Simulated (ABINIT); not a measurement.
# A GW chain in ABINIT: TlBiSe2 (R-3m), part 3 of 3

How does a plane-wave GW calculation on TlBiSe2 (R-3m) run from the first input to the gap?

ABINIT 10.8.3; PBEsol and many-body steps on it, plane waves. Known limits of the many-body steps: not at the basis limit; model gap, bands may invert with spin-orbit coupling; mesh may overstate the screening; no spin-orbit coupling.

So far. Step 4 (Empty states on the mesh, 4×4×4 mesh, 280 bands): On this mesh the gap is 0.141 eV. Step 5 (Screening, 4×4×4 mesh, 131 bands, screening to 114.3 eV): Local fields lower ε∞ by 10 %.

### 6. Self-energy, 4×4×4 mesh, 131 bands, screening to 114.3 eV

The self-energy is evaluated for the states that the input lists, and the levels follow from it, in one-shot runs by the linearised quasiparticle equation.

This step: G0W0 on PBEsol, plane waves, norm-conserving pseudopotentials.

run.abi

```
acell 3*1.0 Angstrom
rprim 
  2.141164201300 1.236201728000 7.584980690000
  -2.141164201300 1.236201728000 7.584980690000
  0.000000000000 -2.472403456000 7.584980690000
ntypat 3
znucl 81 83 34
natom 4
typat 1 2 3 3
xred 
  0.500000000000 0.500000000000 0.500000000000
  0.000000000000 0.000000000000 0.000000000000
  0.738803630000 0.738803630000 0.738803630000
  0.261196370000 0.261196370000 0.261196370000
pp_dirpath "pseudos"
pseudos "Tl.upf, Bi.upf, Se.upf"
ecut 48
ngkpt 4 4 4
nshiftk 1
shiftk 0 0 0
kptopt 1
chksymbreak 0
istwfk *1
occopt 1
irdwfk 1
optdriver 4
nband 131
gwcalctyp 0
ecutsigx 48
symsigma 1
nkptgw 1
kptgw 
  0.0000000000 0.0000000000 0.0000000000
bdgw 
  44 49
ecuteps 4.2
irdscr 1
ppmodel 1
indata_prefix "in"
outdata_prefix "out"
tmpdata_prefix "tmp"
gwmem 00
```

Run with:

```
$ OMP_NUM_THREADS=1 mpirun -n 8 abinit run.abi > log
```

Numbers of over 12 decimals in the logs are rounded to 6 here.

Log:

```text
.Version 10.8.3 of ABINIT. v10.8.2 released Aug 2026.

 Symmetries : space group R-3 m (#166); Bravais hR (rhombohedral)
[... echo of the input left out ...]
== DATASET  1 ==================================================================
-   mpi_nproc: 8, omp_nthreads: 1 (-1 if OMP is not activated)

--- !DatasetInfo
iteration_state: {dtset: 1, }
dimensions: {natom: 4, nkpt: 13, mband: 131, nsppol: 1, nspinor: 1, nspden: 1, mpw: 12963, }
cutoff_energies: {ecut:  48.0, pawecutdg:  -1.0, }
electrons: {nelect:   9.20000000E+01, charge:   0.00000000E+00, occopt:   1.00000000E+00, tsmear:   1.00000000E-02, }

 SIGMA: Calculation of the GW corrections

 Based on a program developped by R.W. Godby, V. Olevano, G. Onida, and L. Reining.
 Incorporated in ABINIT by V. Olevano, G.-M. Rignanese, and M. Torrent.
.Using double precision arithmetic ; gwpc =  8

[... cell and pseudopotentials left out ...]
--------------------------------------------------------------------------------

 ==== K-mesh for the wavefunctions ====
 Number of points in the irreducible wedge :    13
[... list of points left out ...]
 Together with 12 symmetry operations and time-reversal symmetry
 yields    64 points in the full Brillouin Zone.

 ==== Q-mesh for screening function ====
 Number of points in the irreducible wedge :    13
[... list of points left out ...]
 Together with 12 symmetry operations and time-reversal symmetry
 yields    64 points in the full Brillouin Zone.

 vcoul_init : cutoff-mode = AUXILIARY_FUNCTION
 q-points for optical limit:   1
     1)      0.000010    0.000020    0.000030
 setmesh: FFT mesh size selected  =    96x   96x   96
          total number of points  =       884736

 Number of electrons calculated from density =   92.0000; Expected =   92.0000
 average of density, n =  0.113174
 r_s =    1.2825
 omega_plasma =   32.4510 [eV]

 === KS Band Gaps ===
  >>>> For spin  1
   Minimum direct gap =   0.1416 [eV], located at k-point      :   0.0000  0.0000  0.0000
   Fundamental gap    =   0.1416 [eV], Top of valence bands at :   0.0000  0.0000  0.0000
                                       Bottom of conduction at :   0.0000  0.0000  0.0000
 SIGMA fundamental parameters:
 PLASMON POLE MODEL  1
 number of plane-waves for SigmaX                12963
 number of plane-waves for SigmaC and W            337
 number of plane-waves for wavefunctions         12963
 number of bands                                   131
 number of independent spin polarizations            1
 number of spinorial components                      1
 number of k-points in IBZ                          13
 number of q-points in IBZ                          13
 number of symmetry operations                      12
 number of k-points in BZ                           64
 number of q-points in BZ                           64
 number of frequencies for dSigma/dE                 9
 frequency step for dSigma/dE [eV]                0.25
 number of omega for Sigma on real axis              0
 max omega for Sigma on real axis  [eV]           0.00
 zcut for avoiding poles [eV]                     0.10

 EPSILON^-1 parameters (SCR file):
 dimension of the eps^-1 matrix on file            337
 dimension of the eps^-1 matrix used               337
 number of plane-waves for wavefunctions         12963
 number of bands                                   131
 number of q-points in IBZ                          13
 number of frequencies                               2
 number of real frequencies                          1
 number of imag frequencies                          1

 matrix elements of self-energy operator (all in [eV])

 Perturbative Calculation

--- !SelfEnergy_ee
iteration_state: {dtset: 1, }
kpoint     : [   0.000,    0.000,    0.000, ]
spin       : 1
KS_gap     :    0.142
QP_gap     :    0.184
Delta_QP_KS:    0.042
data: !SigmaeeData |
     Band     E0 <VxcDFT>   SigX SigC(E0)      Z dSigC/dE  Sig(E)    E-E0       E
       44   5.000 -13.936 -16.199   2.295   0.781  -0.281 -13.912   0.024   5.025
       45   5.000 -13.936 -16.199   2.295   0.781  -0.281 -13.912   0.024   5.025
       46   6.275 -14.356 -15.022   0.965   0.793  -0.261 -14.119   0.236   6.512
       47   6.417 -11.282  -8.402  -2.534   0.806  -0.241 -11.003   0.279   6.696
       48   7.923 -12.157  -8.609  -2.961   0.800  -0.251 -11.687   0.470   8.393
       49   7.923 -12.157  -8.609  -2.961   0.800  -0.251 -11.687   0.470   8.393

== END DATASET(S) ==============================================================
================================================================================

 -outvars: echo values of variables after computation  --------
           etotal      0.0000000000E+00
            nband         131
             nkpt          13
          spgroup         166
 [... the other variables as echoed above ...]

 Calculation completed.
```

Run time: 22 s. Hardware: 8 MPI ranks of Arm Neoverse V2, shared host; peak memory 4.6 GiB; 2.9 min of CPU time.

This step gave:

```yaml
g0w0_gap_on_the_points_computed: 0.1840 eV
starting_gap_on_the_mesh: 0.1415 eV
k_of_the_valence_top: 0, 0, 0
k_of_the_conduction_bottom: 0, 0, 0
z_at_the_valence_top: 0.793
z_at_the_conduction_bottom: 0.806
least_direct_g0w0_gap_on_the_computed_points: 0.1840 eV
```

The gap on the mesh goes from 0.14 eV to 0.18 eV, a correction of +0.04 eV.

Limits: finite bands, cutoff and mesh; model gap, bands may invert with spin-orbit coupling; no spin-orbit coupling. v1 is the top filled band, c1 the lowest empty one. The levels before and after the correction (eV, zero at the valence-band top of each column):

```csv
,conduction bottom,valence top
Kohn-Sham,0.14,0.00
G0W0,0.18,0.00
```

```csv
,level,energy (eV)
Kohn-Sham,Γ v3-v2,-1.275
Kohn-Sham,Γ v1,0.000
Kohn-Sham,Γ c1,0.141
Kohn-Sham,Γ c2-c3,1.647
G0W0,Γ v3-v2,-1.487
G0W0,Γ v1,0.000
G0W0,Γ c1,0.184
G0W0,Γ c2-c3,1.881
```

### 7. Where the time went

Times are wall times on the hardware named with each run, good to a factor of about two.

| step | time | share | memory (GiB) |
| --- | --- | --- | --- |
| ground state | 2.2 min | 4 % | 2.4 |
| bands along the symmetry lines | 1.7 min | 3 % | 1.6 |
| empty states on the mesh | 7.7 min | 15 % | 2.1 |
| screening | 38 min | 76 % | 1.8 |
| self-energy | 22 s | 1 % | 4.6 |

### 8. What came out

```
PBEsol gap           : 0.14 eV, direct
G0W0 gap on the mesh : 0.18 eV
GW settings          : 4×4×4 mesh, 131 bands, screening to 114.3 eV, Godby-Needs plasmon pole
known limits         : not at the basis limit; model gap, bands may invert with spin-orbit coupling; mesh may overstate the screening; no spin-orbit coupling
```

What this shows: G0W0 moves the gap on the mesh from 0.14 eV to 0.18 eV (+0.04 eV), with Z of 0.79 and 0.81 at the edges. Local fields lower the RPA ε∞ on this mesh from 96.13 to 86.78. Only 1 of the mesh's irreducible points was corrected, so a valley elsewhere could overtake. The dearest step here is «screening». Bands and cutoff are finite, so the gap is not at the basis limit. The miss can reach some tenths of an eV and take either sign; the mesh is an error of its own. In the G0W0 run levels were corrected at 1 k point alone, so a gap called «on the mesh» is the least over those, and an edge elsewhere would be missed. Where an edge is built on 6p states of lead, bismuth or thallium, scalar-relativistic gaps usually stand too wide, by a few tenths to over one eV. With atoms this heavy and so narrow a gap, spin-orbit coupling can invert the bands. These scalar-relativistic gaps are then model values, not to be set against experiment, and a spin-orbit change taken from DFT can't simply be added. The RPA ε∞ on this mesh reaches over 25; with a narrow direct gap a coarse mesh can overstate it, and the correction is then too small.

[Paths, hosts, dates, memory and timing lines, banners, echoed tables and standing remarks are left out of the program output.]

[Logs are printed without paths, hosts, clocks, repeated set-up lines and the standing remarks that a program may print on its own settings, such as how far it seeks lower states.]

[Runs of the session that timed out or met a known fault of the program may be left out.]

[Hosts, paths, dates, database ids (printed as entryN), source tags and the programs' standing remarks are cut or masked in the printed files.]

[G0W0 gaps are taken among the corrected bands and points alone; a level outside them can change the order at an edge.]

[Where the unnamed code stands beside ABINIT at settings called matched, ABINIT's density can come from a denser mesh and the files from another edition; pairs whose starting gaps differed by over 0.03 eV were left out, so agreement reads better than it is.]
